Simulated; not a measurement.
# Co3O4 (Fd-3m): phonons up a ladder of methods, part 2 of 2

Which level is worth its cost for the vibrations of Co3O4 (Fd-3m)?

DFT PBEsol+U, scalar-relativistic, plane waves, PAW; PAW set soft_1 (the session's first sound run).

So far, highest optical mode at the zone centre (no LO-TO term) (cm⁻¹): step 10 (phonons at this level, U eff Co: 3.32 eV, level PBEsol+U …) 696.

The database entry behind the starting cell differs from later determinations by our own check (0.1 to 0.3 % short, probably kX units), so it need not match the best structure at ambient conditions.

In doubt: warnings of the run leave room for a lower electronic state (steps 11, 13), so energies may not be the lowest and differences between runs may mislead.

**11. Relaxation at the next level, level PBEsol, PAW; PAW set soft 1**

The Hubbard U is taken away, to see what it did. The cell is relaxed at this level first, starting from the base cell; the level goes from PBEsol+U, PAW; PAW set soft_1 to PBEsol, PAW; PAW set soft_1.

This step: DFT PBEsol, scalar-relativistic, plane waves, PAW; PAW set soft_1.

Contents of input.yaml:

```yaml
crystal:
  lattice:
    - [0.0, 4.0232847703, 4.0232847703]
    - [4.0232847703, 0.0, 4.0232847703]
    - [4.0232847703, 4.0232847703, 0.0]
  atoms:
    - { symbol: Co, position: [0.625, 0.625, 0.625] }
    - { symbol: Co, position: [0.125, 0.625, 0.625] }
    - { symbol: Co, position: [0.625, 0.625, 0.125] }
    - { symbol: Co, position: [0.625, 0.125, 0.625] }
    - { symbol: Co, position: [0.0, 0.0, 0.0], spin: 2.6 }
    - { symbol: Co, position: [0.25, 0.25, 0.25], spin: 2.6 }
    - { symbol: O, position: [0.3889865967, 0.3889865967, 0.3889865967] }
    - { symbol: O, position: [0.41695979, 0.8610134033, 0.8610134033] }
    - { symbol: O, position: [0.3889865967, 0.3889865967, 0.83304021] }
    - { symbol: O, position: [0.8610134033, 0.41695979, 0.8610134033] }
    - { symbol: O, position: [0.83304021, 0.3889865967, 0.3889865967] }
    - { symbol: O, position: [0.8610134033, 0.8610134033, 0.8610134033] }
    - { symbol: O, position: [0.3889865967, 0.83304021, 0.3889865967] }
    - { symbol: O, position: [0.8610134033, 0.8610134033, 0.41695979] }
kpoints:
  mp_grid: { grid: [8, 8, 8] }
hamiltonian:
  xc: pbesol
  pseudopotentials: { kind: paw, paw: { folder: soft_1 }, xc_functional: pbe }
scf:
  occupations: { method: gaussian, width: 0.02 }
output:
  forces: true
  stress: true
  eigenvalues: true
  populations: true
magnetization:
  spin_polarized: true
relax:
  adjacent_minimum: "off"
  f_tol: 0.001
  max_steps: 60
  cell: { stress_tol: 0.01 }
```

The run is started by

```bash
dft run input.yaml --threads 16 --pin off --max-ram 61440MiB --backend cuda --events-out ev --progress --plain --runs-dir out --max-vram 78GiB
```

Wall time 16 s (1 × NVIDIA GB200 with 16 threads of Arm Neoverse V2, shared host); peak memory 1.1 GiB.

The steps of the relaxation:

```csv
step,energy less that of the first step (eV),largest force component (eV/Å),pressure (GPa),volume (Å³)
1,0.0000,0.2119,-4.33,130.25
2,-0.0542,0.1400,-2.20,128.83
3,-0.0833,0.0017,0.21,127.22
4,-0.0829,0.0004,0.00,127.34
5,-0.0734,0.0005,-0.14,127.34
6,-0.0737,0.0000,0.00,127.27
7,-0.0733,0.0000,0.00,127.27
```

The log counts 2 steps on a newly chosen plane-wave basis, not all of them marked here; energy and pressure can jump at such steps.

Forces are held to the 48 operations that the run works with; a distortion that breaks them can't arise in this run.

```csv
"conventional cell, symmetrised",before,after,change
a (Å),8.047,7.985,-0.8 %
b (Å),8.047,7.985,-0.8 %
c (Å),8.047,7.985,-0.8 %
volume (Å³/atom),9.30,9.09,-2.3 %
```

The atoms that moved most (Å, as changes of fractional coordinates times the final cell):

```csv
atom,dx,dy,dz,length
O8,0.012,-0.012,-0.012,0.021
O10,-0.012,0.012,-0.012,0.021
O14,-0.012,-0.012,0.012,0.021
O7,-0.012,-0.012,-0.012,0.021
O9,0.012,0.012,-0.012,0.021
O11,-0.012,0.012,0.012,0.021
O13,0.012,-0.012,0.012,0.021
O12,0.012,0.012,0.012,0.021
```

This step gave:

- absolute magnetization: 6.044 μB
- pressure: -0.003030 GPa
- volume per atom: 9.091 Å³
- gap on the k-mesh: 0.1298 eV
- gap by spin: 0.8930, 0.1298 eV
- direct gap on mesh: 0.2480 eV

The volume is 9.09 Å³/atom, -2.3 % against the base level.

**12. Phonons at this level, level PBEsol, PAW; PAW set soft 1**

Phonons at this level's own cell.

Contents of input.yaml:

```yaml
crystal:
  lattice:
    - [0.0, 3.9923707436, 3.9923707436]
    - [3.9923707436, 0.0, 3.9923707436]
    - [3.9923707436, 3.9923707436, 0.0]
  atoms:
    - { symbol: Co, position: [0.625, 0.625, 0.625], spin: 0.13 }
    - { symbol: Co, position: [0.125, 0.625, 0.625], spin: 0.13 }
    - { symbol: Co, position: [0.625, 0.625, 0.125], spin: 0.13 }
    - { symbol: Co, position: [0.625, 0.125, 0.625], spin: 0.13 }
    - { symbol: Co, position: [0.0, 0.0, 0.0], spin: 2.31 }
    - { symbol: Co, position: [0.25, 0.25, 0.25], spin: 2.31 }
    - { symbol: O, position: [0.3874656898, 0.3874656898, 0.3874656898] }
    - { symbol: O, position: [0.4123970693, 0.8625343102, 0.8625343102] }
    - { symbol: O, position: [0.3874656898, 0.3874656898, 0.8376029307] }
    - { symbol: O, position: [0.8625343102, 0.4123970693, 0.8625343102] }
    - { symbol: O, position: [0.8376029307, 0.3874656898, 0.3874656898] }
    - { symbol: O, position: [0.8625343102, 0.8625343102, 0.8625343102] }
    - { symbol: O, position: [0.3874656898, 0.8376029307, 0.3874656898] }
    - { symbol: O, position: [0.8625343102, 0.8625343102, 0.4123970693] }
kpoints:
  mp_grid: { grid: [8, 8, 8] }
hamiltonian:
  xc: pbesol
  pseudopotentials: { kind: paw, paw: { folder: soft_1 }, xc_functional: pbe }
scf:
  occupations: { method: gaussian, width: 0.02 }
output:
  eigenvalues: true
  populations: true
magnetization:
  spin_polarized: true
phonons:
  method: dfpt
```

Elapsed: 16 s, on 1 × NVIDIA GB200 with 16 threads; peak memory 4.5 GiB.

Without the LO-TO term. Patterns of degenerate modes are one choice out of their space. The modes at Γ (shares of kinetic energy by element, %); the lowest 24 and highest 6 of 42:

```csv
mode,frequency (cm⁻¹),symmetry,Co %,O %
1,0.0,acoustic,73,27
2,0.0,acoustic,73,27
3,0.0,acoustic,73,27
4,185.2,T2g,92,8
5,185.2,T2g,92,8
6,185.2,T2g,92,8
7,213.7,T1u,87,13
8,213.7,T1u,87,13
9,213.7,T1u,87,13
10,224.5,T2u,79,21
11,224.5,T2u,79,21
12,224.5,T2u,79,21
13,347.5,Eu,96,4
14,347.5,Eu,96,4
15,368.5,T1u,93,7
16,368.5,T1u,93,7
17,368.5,T1u,93,7
18,431.6,T1g,0,100
19,431.6,T1g,0,100
20,431.6,T1g,0,100
21,455.9,A2u,99,1
22,462.0,Eg,0,100
23,462.0,Eg,0,100
24,496.8,T2g,5,95
37,578.0,T2g,4,96
38,611.5,T1u,13,87
39,611.5,T1u,13,87
40,611.5,T1u,13,87
41,639.3,A2u,1,99
42,639.4,A1g,0,100
```

The highest optical mode at the zone centre (no LO-TO term) is 639.4 cm⁻¹, -56.6 cm⁻¹ against the base run, at a volume -2.3 % from the base. Acoustic zeros apart, the lowest mode solved is real, 185 cm⁻¹.

**13. Relaxation at the next level, level LDA+U, PAW; PAW set soft 1, U eff Co: 3.32 eV**

LDA is the simplest rung. It overbinds, so a smaller cell is to be expected. The cell is relaxed at this level first, starting from the base cell; the level goes from PBEsol+U, PAW; PAW set soft_1 to LDA+U, PAW; PAW set soft_1.

This step: DFT LDA+U, scalar-relativistic, plane waves, PAW; PAW set soft_1.

Contents of input.yaml:

```yaml
crystal:
  lattice:
    - [0.0, 4.0232847703, 4.0232847703]
    - [4.0232847703, 0.0, 4.0232847703]
    - [4.0232847703, 4.0232847703, 0.0]
  atoms:
    - { symbol: Co, position: [0.625, 0.625, 0.625] }
    - { symbol: Co, position: [0.125, 0.625, 0.625] }
    - { symbol: Co, position: [0.625, 0.625, 0.125] }
    - { symbol: Co, position: [0.625, 0.125, 0.625] }
    - { symbol: Co, position: [0.0, 0.0, 0.0], spin: 2.6 }
    - { symbol: Co, position: [0.25, 0.25, 0.25], spin: 2.6 }
    - { symbol: O, position: [0.3889865967, 0.3889865967, 0.3889865967] }
    - { symbol: O, position: [0.41695979, 0.8610134033, 0.8610134033] }
    - { symbol: O, position: [0.3889865967, 0.3889865967, 0.83304021] }
    - { symbol: O, position: [0.8610134033, 0.41695979, 0.8610134033] }
    - { symbol: O, position: [0.83304021, 0.3889865967, 0.3889865967] }
    - { symbol: O, position: [0.8610134033, 0.8610134033, 0.8610134033] }
    - { symbol: O, position: [0.3889865967, 0.83304021, 0.3889865967] }
    - { symbol: O, position: [0.8610134033, 0.8610134033, 0.41695979] }
kpoints:
  mp_grid: { grid: [8, 8, 8] }
hamiltonian:
  xc: lda
  hubbard:
    sites: [{ species: Co, l: d, u_eff: 3.32 }]
    projectors: ortho-atomic
  pseudopotentials: { kind: paw, paw: { folder: soft_1 }, xc_functional: pbe }
scf:
  occupations: { method: gaussian, width: 0.02 }
output:
  forces: true
  stress: true
  eigenvalues: true
  populations: true
magnetization:
  spin_polarized: true
relax:
  adjacent_minimum: "off"
  f_tol: 0.001
  max_steps: 60
  cell: { stress_tol: 0.01 }
```

Elapsed: 17 s, on 1 × NVIDIA GB200 with 16 threads; peak memory 1.4 GiB.

Step by step:

```csv
step,energy less that of the first step (eV),largest force component (eV/Å),pressure (GPa),volume (Å³)
1,0.0000,0.0641,-8.69,130.25
2,-0.1070,0.0375,-4.46,127.90
3,-0.1502,0.0010,0.27,125.54
4,-0.1496,0.0007,-0.01,125.67
5,-0.1302,0.0007,-0.26,125.67
6,-0.1309,0.0003,0.00,125.55
7,-0.1304,0.0002,-0.01,125.55
```

The log counts 2 steps on a newly chosen plane-wave basis, not all of them marked here; energy and pressure can jump at such steps.

Forces are held to the 48 operations that the run works with; a distortion that breaks them can't arise in this run.

```csv
"conventional cell, symmetrised",before,after,change
a (Å),8.047,7.949,-1.2 %
b (Å),8.047,7.949,-1.2 %
c (Å),8.047,7.949,-1.2 %
volume (Å³/atom),9.30,8.97,-3.6 %
```

The relaxed structure:

```cif
data_structure
_symmetry_space_group_name_H-M 'P 1'
_symmetry_Int_Tables_number 1
_cell_length_a 5.6205
_cell_length_b 5.6205
_cell_length_c 5.6205
_cell_angle_alpha 60.000
_cell_angle_beta 60.000
_cell_angle_gamma 60.000
_cell_volume 125.55
loop_
_atom_site_label
_atom_site_type_symbol
_atom_site_fract_x
_atom_site_fract_y
_atom_site_fract_z
_atom_site_occupancy
Co1 Co 0.62500 0.62500 0.62500 1
Co2 Co 0.12500 0.62500 0.62500 1
Co3 Co 0.62500 0.62500 0.12500 1
Co4 Co 0.62500 0.12500 0.62500 1
Co5 Co 0.00000 0.00000 0.00000 1
Co6 Co 0.25000 0.25000 0.25000 1
O7 O 0.38873 0.38873 0.38873 1
O8 O 0.41620 0.86127 0.86127 1
O9 O 0.38873 0.38873 0.83380 1
O10 O 0.86127 0.41620 0.86127 1
O11 O 0.83380 0.38873 0.38873 1
O12 O 0.86127 0.86127 0.86127 1
O13 O 0.38873 0.83380 0.38873 1
O14 O 0.86127 0.86127 0.41620 1
```

Numbers from this step:

| Quantity | Value |
| --- | --- |
| magnetization | 6 μB |
| absolute magnetization | 6.023 μB |
| pressure | -0.007791 GPa |
| gap on the k-mesh | 1.644 eV |
| volume per atom | 8.968 Å³ |
| gap by spin | 1.950, 1.691 eV |
| direct gap on mesh | 1.720 eV |

The volume is 8.97 Å³/atom, -3.6 % against the base level.

**14. Phonons at this level, U eff Co: 3.32 eV, level LDA+U, PAW; PAW set soft 1**

Contents of input.yaml:

```yaml
crystal:
  lattice:
    - [0.0, 3.9742743991, 3.9742743991]
    - [3.9742743991, 0.0, 3.9742743991]
    - [3.9742743991, 3.9742743991, 0.0]
  atoms:
    - { symbol: Co, position: [0.625, 0.625, 0.625] }
    - { symbol: Co, position: [0.125, 0.625, 0.625] }
    - { symbol: Co, position: [0.625, 0.625, 0.125] }
    - { symbol: Co, position: [0.625, 0.125, 0.625] }
    - { symbol: Co, position: [0.0, 0.0, 0.0], spin: 2.54 }
    - { symbol: Co, position: [0.25, 0.25, 0.25], spin: 2.54 }
    - { symbol: O, position: [0.3887338581, 0.3887338581, 0.3887338581] }
    - { symbol: O, position: [0.4162015743, 0.8612661419, 0.8612661419] }
    - { symbol: O, position: [0.3887338581, 0.3887338581, 0.8337984257] }
    - { symbol: O, position: [0.8612661419, 0.4162015743, 0.8612661419] }
    - { symbol: O, position: [0.8337984257, 0.3887338581, 0.3887338581] }
    - { symbol: O, position: [0.8612661419, 0.8612661419, 0.8612661419] }
    - { symbol: O, position: [0.3887338581, 0.8337984257, 0.3887338581] }
    - { symbol: O, position: [0.8612661419, 0.8612661419, 0.4162015743] }
kpoints:
  mp_grid: { grid: [8, 8, 8] }
hamiltonian:
  xc: lda
  hubbard:
    sites: [{ species: Co, l: d, u_eff: 3.32 }]
    projectors: ortho-atomic
  pseudopotentials: { kind: paw, paw: { folder: soft_1 }, xc_functional: pbe }
scf:
  occupations: { method: gaussian, width: 0.02 }
  convergence: { dr2_threshold: 1.0e-10 }
output:
  eigenvalues: true
  populations: true
magnetization:
  spin_polarized: true
phonons:
  method: dfpt
  dielectric: true
  rigid_motions: translations
```

Run time: 2.7 min. Hardware: 1 × NVIDIA GB200 with 16 threads; peak memory 10 GiB.

Without the LO-TO term. Patterns of degenerate modes are one choice out of their space. The modes at Γ (shares of kinetic energy by element, %); the lowest 24 and highest 6 of 42:

```csv
mode,frequency (cm⁻¹),symmetry,Co %,O %
1,0.0,acoustic,73,27
2,0.0,acoustic,73,27
3,0.0,acoustic,73,27
4,203.1,T2g,93,7
5,203.1,T2g,93,7
6,203.1,T2g,93,7
7,226.9,T1u,88,12
8,226.9,T1u,88,12
9,226.9,T1u,88,12
10,244.4,T2u,75,25
11,244.4,T2u,75,25
12,244.4,T2u,75,25
13,381.2,Eu,94,6
14,381.2,Eu,94,6
15,405.2,T1u,92,8
16,405.2,T1u,92,8
17,405.2,T1u,92,8
18,486.9,T1g,0,100
19,486.9,T1g,0,100
20,486.9,T1g,0,100
21,494.9,A2u,99,1
22,517.9,Eg,0,100
23,517.9,Eg,0,100
24,546.5,Eu,6,94
37,644.2,T2g,4,96
38,684.6,T1u,15,85
39,684.6,T1u,15,85
40,684.6,T1u,15,85
41,697.9,A2u,1,99
42,713.6,A1g,0,100
```

The highest optical mode at the zone centre (no LO-TO term) is 713.6 cm⁻¹, +17.6 cm⁻¹ against the base run, at a volume -3.6 % from the base. Acoustic zeros apart, the lowest mode solved is real, 203 cm⁻¹.

**15. Side by side**

Times are for 1 × NVIDIA GB200 with 16 threads of Arm Neoverse V2, shared host. The runs compared:

```csv
no.,level,highest optical mode at the zone centre (no LO-TO term) (cm⁻¹),volume per atom (Å³),lowest optical zone-centre mode (cm⁻¹),time,memory (GiB)
1,"PBEsol+U, PAW; PAW set soft_1",696.0,9.303,198.1,2.8 min,11
2,"PBEsol, PAW; PAW set soft_1",639.4,9.091,185.2,16 s,4.5
3,"LDA+U, PAW; PAW set soft_1",713.6,8.968,203.1,2.7 min,10
```

**16. The ladder**

All rungs together, with their cost.

Cost is the CPU time of the rung's last relaxation and its phonon run, which differ in method or in what they compute, so the costs are not like for like, without the time of the graphics card. Ladder, by row:

```csv
level,volume (Å³/atom),gap on mesh (eV),highest optical mode at Γ (cm⁻¹),"lowest solved mode, acoustic zeros apart (cm⁻¹)",highest frequency (cm⁻¹),zero-point energy (eV/cell),mean ε∞,core-minutes
"PBEsol+U, PAW; PAW set soft_1",9.303,1.818,696,198.1,–,–,8.111,31.6
"PBEsol, PAW; PAW set soft_1",9.091,0.13,639.4,185.2,–,–,–,2.5
"LDA+U, PAW; PAW set soft_1",8.968,1.644,713.6,203.1,–,–,8.831,28.4
```

**17. What came out**

```yaml
highest_optical_mode_at_the_zone_centre_no_lo_to_term_pbesol_u_paw_paw_set_soft_1: 696 cm⁻¹
highest_optical_mode_at_the_zone_centre_no_lo_to_term_pbesol_paw_paw_set_soft_1: 639 cm⁻¹
highest_optical_mode_at_the_zone_centre_no_lo_to_term_lda_u_paw_paw_set_soft_1: 714 cm⁻¹
```

Across the rungs the highest optical mode at the zone centre (no LO-TO term) spans 639 cm⁻¹ (PBEsol, PAW; PAW set soft_1) to 714 cm⁻¹ (LDA+U, PAW; PAW set soft_1), a spread of 10.7 % of the base value, while the cell spans 8.97 (LDA+U, PAW; PAW set soft_1) to 9.30 Å³/atom (PBEsol+U, PAW; PAW set soft_1). The lowest optical mode at Γ spans 185 cm⁻¹ (PBEsol, PAW; PAW set soft_1) to 203 cm⁻¹ (LDA+U, PAW; PAW set soft_1). The magnetic start carried on was not the lowest tried: another (antiferromagnetic within the cell) ended 1.8 meV/atom lower in single points. The magnetic state is the one that the run reached from its starting moments; a lower one was not ruled out. The PAW files were made for PBE and serve the other functionals too. A phonon run warned that its eigensolver left some bands unconverged in a pass. These are harmonic frequencies at zero temperature: anharmonic shifts, linewidths and thermal expansion are left out.

[Logs are printed without paths, hosts, clocks, repeated set-up lines and the standing remarks that a program may print on its own settings, such as how far it seeks lower states.]

[Hosts, paths, dates, database ids (printed as entryN), source tags and the programs' standing remarks are cut or masked in the printed files.]
